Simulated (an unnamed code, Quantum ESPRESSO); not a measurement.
# LiRh (P-6m2): electron–phonon coupling with Quantum ESPRESSO

Wanted: phonons, linewidths and couplings of LiRh (P-6m2) from a second program. The first relaxation steps of the session are not shown, so no cell shown is the starting entry, unless a step says so.

Method: DFT PBEsol, scalar-relativistic, plane waves, PAW, in the first sound run; inputs show where later runs differ, in the unnamed code and Quantum ESPRESSO 7.5.

**Measured values to reproduce.**

For LiRh (Li-flux grown plate-like single crystals, RRR 5), “Single crystal growth from light, volatile, and reactive materials using lithium and calcium flux” (2014, arxiv:1402.6004) gives, by low-temperature specific heat: Sommerfeld coefficient γ (Sommerfeld coefficient per mole) 7.2 mJ/(mol K²).

### Step 1. The cell after earlier relaxation steps

It takes space group P-6m2 (No. 187, hexagonal). Conventional cell: a = 2.625 Å, b = 2.625 Å, c = 4.322 Å, α = 90.00°, β = 90.00°, γ = 120.00°. Nearest to Li lie 6 Li at 2.62 Å and 6 Rh at 2.64 Å. Nearest to Rh lie 6 Rh at 2.62 Å and 6 Li at 2.64 Å. Farther neighbours are not listed.

### Step 2. Tight relaxation

Residual forces and stress shift phonon frequencies, so the cell is relaxed again, with tight thresholds and the mesh and smearing of this input. Earlier relaxation steps are not shown.

Input file input.yaml:

```yaml
crystal:
  lattice:
    - [2.624976321, 0.0, 0.0]
    - [-1.3124881605, 2.2732961784, 0.0]
    - [0.0, 0.0, 4.3220652207]
  atoms:
    - { symbol: Li, position: [0.0, 0.0, 0.5] }
    - { symbol: Rh, position: [0.6666666667, 0.3333333333, 0.0] }
kpoints:
  mp_grid: { grid: [12, 12, 8] }
hamiltonian:
  xc: pbesol
scf:
  occupations: { method: methfessel_paxton, width: 0.2 }
output:
  forces: true
  stress: true
  eigenvalues: true
relax:
  adjacent_minimum: "off"
  f_tol: 0.001
  max_steps: 60
  cell: { stress_tol: 0.01 }
```

Run with:

```bash
$ dft run input.yaml --threads 4 --pin off --max-ram 8192MiB --backend cpu --events-out ev --progress --plain --runs-dir out
```

Numbers of over 12 decimals in the logs are rounded to 6 here.

The log of the run:

```text
[the first part of the log is left out]
  E_xc         = -231.310209
  E_vxc        = -291.848651  (∫ρ·V_xc dr)
  E_paw        = -3544.150688  (= ΣΔE_a)
  E_vpaw       = -284.484546  (= ΣTr[D̂ρ^β])
  E_aug_tail   = 0.000864  (compensation charges beyond the density's cutoff)
  E_ewald      = -2099.531704
  E_core_change = 0.276200  (= ΣΔE_core)
  E_smearing   = 0.003828  (= −TS)
  E_closure    = -0.000000  (closes the sum)
  Σ components = -6542.027704   (vs F -6542.027704, Δ=0.00e0)
--- Forces (eV/Å), atoms counted from 1 ---
  atom   1  Li    -0.00000000    -0.00000000     0.00000000
  atom   2  Rh     0.00000000    -0.00000000     0.00000000
  max |Σ_I F_I| component: 2.49e-17 eV/Å
--- Stress (GPa, compression-positive) ---
       -0.000110       0.000000       0.000000
       -0.000000      -0.000110       0.000000
        0.000000       0.000000      -0.000017
  P = ⅓ Tr σ = -0.0001 GPa (-0.001 kbar)
--- Band table (eV; the first three rows and the last of 95) ---
  k-point 0: bands = ["-65.3282", "-32.9968", "-32.9968", "-32.9511", "-31.8742", "6.5610", "8.9666", "10.4515", "10.4515", "13.0067", "13.0067", "13.3400", "20.3565", "30.1050"]
  k-point 1: bands = ["-65.3282", "-32.9969", "-32.9969", "-32.9543", "-31.8708", "6.5961", "9.0399", "10.4526", "10.4526", "12.9896", "13.0019", "13.0019", "20.8659", "30.0521"]
  k-point 2: bands = ["-65.3282", "-32.9968", "-32.9968", "-32.9619", "-31.8627", "6.6804", "9.2748", "10.4553", "10.4553", "12.1790", "12.9905", "12.9905", "22.1400", "29.8248"]
  k-point 94: bands = ["-65.2108", "-33.5022", "-33.5004", "-32.8337", "-31.7961", "9.8172", "10.0524", "10.1695", "10.2351", "12.0879", "16.3752", "18.7692", "20.3338", "21.5103"]
--- Relaxed structure (3 steps of the walk, 3 accepted, 1 SCFs on fresh bases) ---
  F+E_penalty+E_count = -6542.02770386 eV   max|allowed force component| = 2.226e-17 eV/Å   (the final SCF, on the basis selected at the relaxed cell)
  cell:  # Å, volume = 25.7806 Å³
    - [2.624663, 0.0, 0.0]
    - [-1.312332, 2.273025, 0.0]
    - [0.0, 0.0, 4.321301]
  atoms:
    - { symbol: Li, position: [-2.7755575615628914e-17, 0, 0.5] }
    - { symbol: Rh, position: [0.666667, 0.333333, 0.0] }
```

It took 3 s on 4 threads of Arm Neoverse V2, shared host; peak memory 0.35 GiB.

Little changed from the start: no atom moved by 0.005 Å and no cell edge by 0.1 %.

Numbers from this step:

```yaml
pressure: -7.91e-5 GPa
volume_per_atom: 12.89 Å³
metallic_on_mesh: yes
gap_on_the_k_mesh: 0 eV
```

The largest force is now zero by symmetry and the largest stress component 1.1e-4 GPa.

### Step 3. Second program, ground state

ph.x needs a tightly converged ground state on the same k mesh; the cell is that of the step before.

This step: DFT PBEsol, scalar-relativistic, plane waves, GBRV ultrasoft pseudopotentials (Quantum ESPRESSO 7.5).

Input file pw.in:

```
&CONTROL
  calculation = 'scf'
  prefix      = 'x'
  outdir      = './tmp'
  pseudo_dir  = './pseudo'
  tprnfor     = .true.
  tstress     = .true.
/
&SYSTEM
  ibrav       = 4
  celldm(1)   = 4.95989483
  celldm(3)   = 1.64642098
  nat         = 2
  ntyp        = 2
  ecutwfc     = 52.0
  ecutrho     = 416.0
  occupations = 'smearing'
  smearing    = 'mv'
  degauss     = 0.01469973
  nbnd        = 18
/
&ELECTRONS
  conv_thr    = 1.0d-11
  mixing_beta = 0.5
/
ATOMIC_SPECIES
 Li      6.9400  Li.upf
 Rh    102.9055  Rh.upf
ATOMIC_POSITIONS crystal
 Li     0.000000000   0.000000000   0.500000000
 Rh     0.666666667   0.333333333   0.000000000
K_POINTS automatic
 10 10 6 0 0 0
```

Run with:

```bash
$ OMP_NUM_THREADS=1 mpirun -n 4 pw.x -nk 4 -in pw.in > pw.x.log
```

The log of the run:

```text
Program PWSCF v.7.5

     This program is part of the open-source Quantum ESPRESSO suite
     for quantum simulation of materials; please cite
         "P. Giannozzi et al., J. Phys.:Condens. Matter 21 395502 (2009);
         "P. Giannozzi et al., J. Phys.:Condens. Matter 29 465901 (2017);
         "P. Giannozzi et al., J. Chem. Phys. 152 154105 (2020);
     in publications or presentations arising from this work. More details at

     G-vector sticks info
     --------------------
     sticks:   dense  smooth     PW     G-vecs:    dense   smooth      PW
     Sum         703     361    109                24851     8785    1521

     Using Slab Decomposition

     bravais-lattice index     =            4
     lattice parameter (alat)  =       4.9599  a.u.
     unit-cell volume          =     173.9758 (a.u.)^3
     number of atoms/cell      =            2
     number of atomic types    =            2
     number of electrons       =        18.00
     number of Kohn-Sham states=           18
     kinetic-energy cutoff     =      52.0000  Ry
     charge density cutoff     =     416.0000  Ry
     scf convergence threshold =      1.0E-11
     mixing beta               =       0.5000
     number of iterations used =            8  plain     mixing
     Exchange-correlation= SLA  PW   PSX  PSC
                           (   1   4  10   8   0   0   0)

     celldm(1)=   4.959895  celldm(2)=   0.000000  celldm(3)=   1.646421
     celldm(4)=   0.000000  celldm(5)=   0.000000  celldm(6)=   0.000000

     crystal axes: (cart. coord. in units of alat)
               a(1) = (   1.000000   0.000000   0.000000 )
               a(2) = (  -0.500000   0.866025   0.000000 )
               a(3) = (   0.000000   0.000000   1.646421 )

     reciprocal axes: (cart. coord. in units 2 pi/alat)
               b(1) = (  1.000000  0.577350 -0.000000 )
               b(2) = (  0.000000  1.154701  0.000000 )
               b(3) = (  0.000000 -0.000000  0.607378 )

     PseudoPot. # 1 for Li read from file:
     ./pseudo/Li.upf
     Pseudo is Ultrasoft, Zval =  3.0
     Using radial grid of  751 points,  5 beta functions with:
                l(1) =   0
                l(2) =   0
                l(3) =   0
                l(4) =   1
                l(5) =   1
     Q(r) pseudized with 10 coefficients,  rinner =    1.150   1.150   1.150

     PseudoPot. # 2 for Rh read from file:
     ./pseudo/Rh.upf
     Pseudo is Ultrasoft + core correction, Zval = 15.0
     Using radial grid of  969 points,  7 beta functions with:
                l(1) =   0
                l(2) =   0
                l(3) =   1
                l(4) =   1
                l(5) =   2
                l(6) =   2
                l(7) =   2
     Q(r) pseudized with  8 coefficients,  rinner =    1.200   1.200   1.200
                                                       1.200   1.200

     atomic species   valence    mass     pseudopotential
     Li                3.00     6.94000     Li( 1.00)
     Rh               15.00   102.90550     Rh( 1.00)

     12 Sym. Ops. (no inversion) found

   Cartesian axes

     site n.     atom                  positions (alat units)
         1        Li     tau(   1) = (   0.0000000   0.0000000   0.8232105  )
         2        Rh     tau(   2) = (   0.5000000   0.2886751   0.0000000  )

     number of k points=    56  Marzari-Vanderbilt smearing, width (Ry)=  0.0147
                       cart. coord. in units 2pi/alat
        k(    1) = (   0.0000000   0.0000000   0.0000000), wk =   0.0033333
        k(    2) = (   0.0000000   0.0000000   0.1012297), wk =   0.0066667
        k(    3) = (   0.0000000   0.0000000   0.2024594), wk =   0.0066667
        k(    4) = (   0.0000000   0.0000000  -0.3036890), wk =   0.0033333
        k(    5) = (   0.0000000   0.1154701   0.0000000), wk =   0.0200000
        k(    6) = (   0.0000000   0.1154701   0.1012297), wk =   0.0400000
        k(    7) = (   0.0000000   0.1154701   0.2024594), wk =   0.0400000
        k(    8) = (   0.0000000   0.1154701  -0.3036890), wk =   0.0200000
        k(    9) = (   0.0000000   0.2309401   0.0000000), wk =   0.0200000
        k(   10) = (   0.0000000   0.2309401   0.1012297), wk =   0.0400000
        k(   11) = (   0.0000000   0.2309401   0.2024594), wk =   0.0400000
        k(   12) = (   0.0000000   0.2309401  -0.3036890), wk =   0.0200000
        k(   13) = (   0.0000000   0.3464102   0.0000000), wk =   0.0200000
        k(   14) = (   0.0000000   0.3464102   0.1012297), wk =   0.0400000
        k(   15) = (   0.0000000   0.3464102   0.2024594), wk =   0.0400000
        k(   16) = (   0.0000000   0.3464102  -0.3036890), wk =   0.0200000
[...]
k(   49) = (   0.2000000   0.5773503   0.0000000), wk =   0.0200000
        k(   50) = (   0.2000000   0.5773503   0.1012297), wk =   0.0400000
        k(   51) = (   0.2000000   0.5773503   0.2024594), wk =   0.0400000
        k(   52) = (   0.2000000   0.5773503  -0.3036890), wk =   0.0200000
        k(   53) = (   0.3000000   0.5196152   0.0000000), wk =   0.0200000
        k(   54) = (   0.3000000   0.5196152   0.1012297), wk =   0.0400000
        k(   55) = (   0.3000000   0.5196152   0.2024594), wk =   0.0400000
        k(   56) = (   0.3000000   0.5196152  -0.3036890), wk =   0.0200000

     Dense  grid:    24851 G-vectors     FFT dimensions: (  36,  36,  54)

     Smooth grid:     8785 G-vectors     FFT dimensions: (  24,  24,  40)

     Initial potential from superposition of free atoms

     starting charge      17.0491, renormalised to      18.0000

     negative rho (up, down):  5.599E-02 0.000E+00
     Starting wfcs are   17 randomized atomic wfcs +    1 random wfcs

     Self-consistent Calculation

     iteration #  1     ecut=    52.00 Ry     beta= 0.50
     Davidson diagonalization with overlap
     ethr =  1.00E-02,  avg # of iterations =  5.9

     negative rho (up, down):  6.089E-02 0.000E+00

     total energy              =    -183.58536863 Ry
     estimated scf accuracy    <       4.17933242 Ry

     iteration #  2     ecut=    52.00 Ry     beta= 0.50
     Davidson diagonalization with overlap
     ethr =  1.00E-02,  avg # of iterations =  2.1

     negative rho (up, down):  5.717E-02 0.000E+00

     WARNING: integrated charge=    18.00087554, expected=    18.00000000

     total energy              =    -185.06518050 Ry
     estimated scf accuracy    <       4.28884129 Ry

     iteration #  3     ecut=    52.00 Ry     beta= 0.50
     Davidson diagonalization with overlap
     ethr =  1.00E-02,  avg # of iterations =  1.5

[...]
estimated scf accuracy    <       0.00000022 Ry

     iteration # 10     ecut=    52.00 Ry     beta= 0.50
     Davidson diagonalization with overlap
     ethr =  3.78E-10,  avg # of iterations =  1.1

     negative rho (up, down):  5.568E-02 0.000E+00

     total energy              =    -185.54723007 Ry
     estimated scf accuracy    <          5.7E-10 Ry

     iteration # 11     ecut=    52.00 Ry     beta= 0.50
     Davidson diagonalization with overlap
     ethr =  3.19E-12,  avg # of iterations =  2.9

     negative rho (up, down):  5.568E-02 0.000E+00

     total energy              =    -185.54723008 Ry
     estimated scf accuracy    <          8.5E-11 Ry

     iteration # 12     ecut=    52.00 Ry     beta= 0.50
     Davidson diagonalization with overlap
     ethr =  4.74E-13,  avg # of iterations =  1.7

     negative rho (up, down):  5.568E-02 0.000E+00

     End of self-consistent calculation

          k = 0.0000 0.0000 0.0000 (  1099 PWs)   bands (ev):

   -33.5871 -33.5679 -33.5679 -32.4943   5.9641   8.3658   9.9027   9.9027
    12.4148  12.4148  12.7343  19.7556  30.2945  30.9264  30.9264  33.5712
    34.8975  34.8975

          k = 0.0000 0.0000 0.1012 (  1111 PWs)   bands (ev):

   -33.5924 -33.5679 -33.5679 -32.4886   6.0249   8.4970   9.9046   9.9046
    12.1433  12.4067  12.4067  20.6376  30.1599  30.8951  30.8951  31.9362
    34.9727  34.9727

          k = 0.0000 0.0000 0.2025 (  1117 PWs)   bands (ev):

   -33.6028 -33.5679 -33.5679 -32.4773   6.1447   8.9316   9.9085   9.9085
    10.9573  12.3905  12.3905  22.6436  28.8382  30.4492  30.7908  30.7908
    35.5945  35.5945

          k = 0.0000 0.0000-0.3037 (  1074 PWs)   bands (ev):

   -33.6080 -33.5679 -33.5679 -32.4717   6.2031   9.5487   9.9104   9.9104
    10.0184  12.3825  12.3825  24.2803  27.0753  30.3217  30.7240  30.7240
    36.1158  36.3893

          k = 0.0000 0.1155 0.0000 (  1102 PWs)   bands (ev):

   -33.6391 -33.5846 -33.5771 -32.4872   6.3350   8.5101   9.6974  10.1924
    11.1874  12.3395  14.1223  19.7381  28.9221  29.6978  30.9584  33.6474
    34.3552  34.9576

          k = 0.0000 0.1155 0.1012 (  1102 PWs)   bands (ev):

   -33.6390 -33.5845 -33.5820 -32.4821   6.4037   8.6303   9.6983  10.1944
    11.0578  12.3300  13.5599  20.7171  28.9787  29.7936  30.7617  32.0932
    34.1940  35.9345

          k = 0.0000 0.1155 0.2025 (  1102 PWs)   bands (ev):

   -33.6388 -33.5916 -33.5845 -32.4720   6.5390   9.0337   9.7003  10.1983
    10.5677  12.3110  12.7604  22.8435  28.6049  29.7658  29.9731  30.8725
    33.7415  36.2399

          k = 0.0000 0.1155-0.3037 (  1114 PWs)   bands (ev):

   -33.6387 -33.5964 -33.5845 -32.4670   6.6043   9.6637   9.7352   9.8072
    10.2003  12.3016  12.4873  24.5876  27.0594  29.5990  30.0547  30.6568
    33.6478  36.0586

          k = 0.0000 0.2309 0.0000 (  1100 PWs)   bands (ev):

[...]
34.7155  35.1764

          k = 0.0000 0.2309 0.1012 (  1103 PWs)   bands (ev):

[...]
34.1310  35.0848

          k = 0.0000 0.2309 0.2025 (  1102 PWs)   bands (ev):

[...]
33.2008  34.6940

          k = 0.0000 0.2309-0.3037 (  1108 PWs)   bands (ev):

[...]
33.0030  34.3682

          k = 0.0000 0.3464 0.0000 (  1104 PWs)   bands (ev):

[...]
33.7945  34.4283

          k = 0.0000 0.3464 0.1012 (  1105 PWs)   bands (ev):

[...]
33.4819  34.9087

          k = 0.0000 0.3464 0.2025 (  1098 PWs)   bands (ev):

[...]
32.9371  32.9718

          k = 0.0000 0.3464-0.3037 (  1106 PWs)   bands (ev):

[...]
k = 0.0000 0.4619 0.0000 (  1094 PWs)   bands (ev):

[...]
k = 0.0000 0.4619 0.1012 (  1103 PWs)   bands (ev):

[...]
k = 0.0000 0.4619 0.2025 (  1105 PWs)   bands (ev):

[...]
k = 0.0000 0.4619-0.3037 (  1096 PWs)   bands (ev):

[...]
k = 0.0000-0.5774 0.0000 (  1108 PWs)   bands (ev):

[...]
k = 0.0000-0.5774 0.1012 (  1106 PWs)   bands (ev):

[...]
k = 0.0000-0.5774 0.2025 (  1108 PWs)   bands (ev):

[...]
k = 0.0000-0.5774-0.3037 (  1096 PWs)   bands (ev):

[...]
k = 0.1000 0.1732 0.0000 (  1105 PWs)   bands (ev):

[...]
k = 0.1000 0.1732-0.3037 (  1112 PWs)   bands (ev):

[...]
k = 0.1000 0.2887-0.3037 (  1108 PWs)   bands (ev):

[...]
k = 0.1000 0.4041-0.3037 (  1094 PWs)   bands (ev):

[...]
k = 0.1000 0.5196-0.3037 (  1102 PWs)   bands (ev):

[...]
k = 0.2000 0.3464-0.3037 (  1102 PWs)   bands (ev):

[...]
k = 0.2000 0.4619 0.1012 (  1103 PWs)   bands (ev):

[...]
k = 0.2000 0.4619 0.2025 (  1094 PWs)   bands (ev):

[...]
k = 0.2000 0.4619-0.3037 (  1088 PWs)   bands (ev):

[...]
k = 0.2000 0.5774 0.0000 (  1108 PWs)   bands (ev):

[...]
28.9891  30.8947

          k = 0.2000 0.5774 0.1012 (  1109 PWs)   bands (ev):

[...]
29.3276  31.9945

          k = 0.2000 0.5774 0.2025 (  1088 PWs)   bands (ev):

[...]
30.6705  34.4120

          k = 0.2000 0.5774-0.3037 (  1090 PWs)   bands (ev):

[...]
32.1469  34.3745

          k = 0.3000 0.5196 0.0000 (  1106 PWs)   bands (ev):

   -34.1333 -33.9973 -33.4710 -32.4140   9.0732   9.1956   9.9398  10.0220
    10.4582  15.9261  17.7241  20.2179  22.8254  24.9059  25.1986  27.4604
    27.4776  29.8704

          k = 0.3000 0.5196 0.1012 (  1102 PWs)   bands (ev):

   -34.1328 -33.9970 -33.4713 -32.4148   9.0349   9.2058   9.8708  10.0494
    10.6664  16.0939  17.5634  19.8581  22.4565  24.1742  24.8117  27.8688
    29.8076  30.1798

          k = 0.3000 0.5196 0.2025 (  1091 PWs)   bands (ev):

   -34.1319 -33.9964 -33.4720 -32.4164   8.9997   9.1525   9.8503  10.0349
    11.1616  15.8939  17.7755  19.2588  21.8837  22.7610  24.9825  29.2746
    31.3802  32.9081

          k = 0.3000 0.5196-0.3037 (  1086 PWs)   bands (ev):

   -34.1315 -33.9961 -33.4724 -32.4172   9.0012   9.0953   9.8789  10.0058
    11.4785  15.4898  18.5719  18.6292  21.6528  22.0727  25.1792  29.7269
    33.3323  33.6988

     the Fermi energy is    12.1295 ev

!    total energy              =    -185.54723008 Ry
     estimated scf accuracy    <          9.6E-12 Ry
     smearing contrib. (-TS)   =      -0.00092227 Ry
     internal energy E=F+TS    =    -185.54630781 Ry

     The total energy is F=E-TS. E is the sum of the following terms:
     one-electron contribution =     -76.53183276 Ry
     hartree contribution      =      47.32251457 Ry
     xc contribution           =     -33.14702783 Ry
     ewald contribution        =    -123.18996179 Ry

     convergence has been achieved in  12 iterations

     negative rho (up, down):  5.568E-02 0.000E+00

     Forces acting on atoms (cartesian axes, Ry/au):

     atom    1 type  1   force =    -0.00000000   -0.00000000    0.00000000
     atom    2 type  2   force =     0.00000000    0.00000000    0.00000000

     Total force =     0.000000     Total SCF correction =     0.000000

     Computing stress (Cartesian axis) and pressure

     negative rho (up, down):  5.568E-02 0.000E+00
          total   stress  (Ry/bohr**3)                   (kbar)     P=        8.87
   0.00008830   0.00000000  -0.00000000           12.99        0.00       -0.00
   0.00000000   0.00008830   0.00000000            0.00       12.99        0.00
   0.00000000   0.00000000   0.00000426            0.00        0.00        0.63

     Writing all to output data dir ./tmp/x.save/ :
     XML data file, charge density, pseudopotentials, collected wavefunctions

   JOB DONE.
```

Numbers from this step:

* pressure: 0.887 GPa

With these potentials, mesh and smearing the cell is at 0.89 GPa.

(Part 1 of 3 ends here.)

[Logs are printed without paths, hosts, clocks, repeated set-up lines and the standing remarks that a program may print on its own settings, such as how far it seeks lower states.]

[Hosts, paths, dates, database ids (printed as entryN), source tags and the programs' standing remarks are cut or masked in the printed files.]
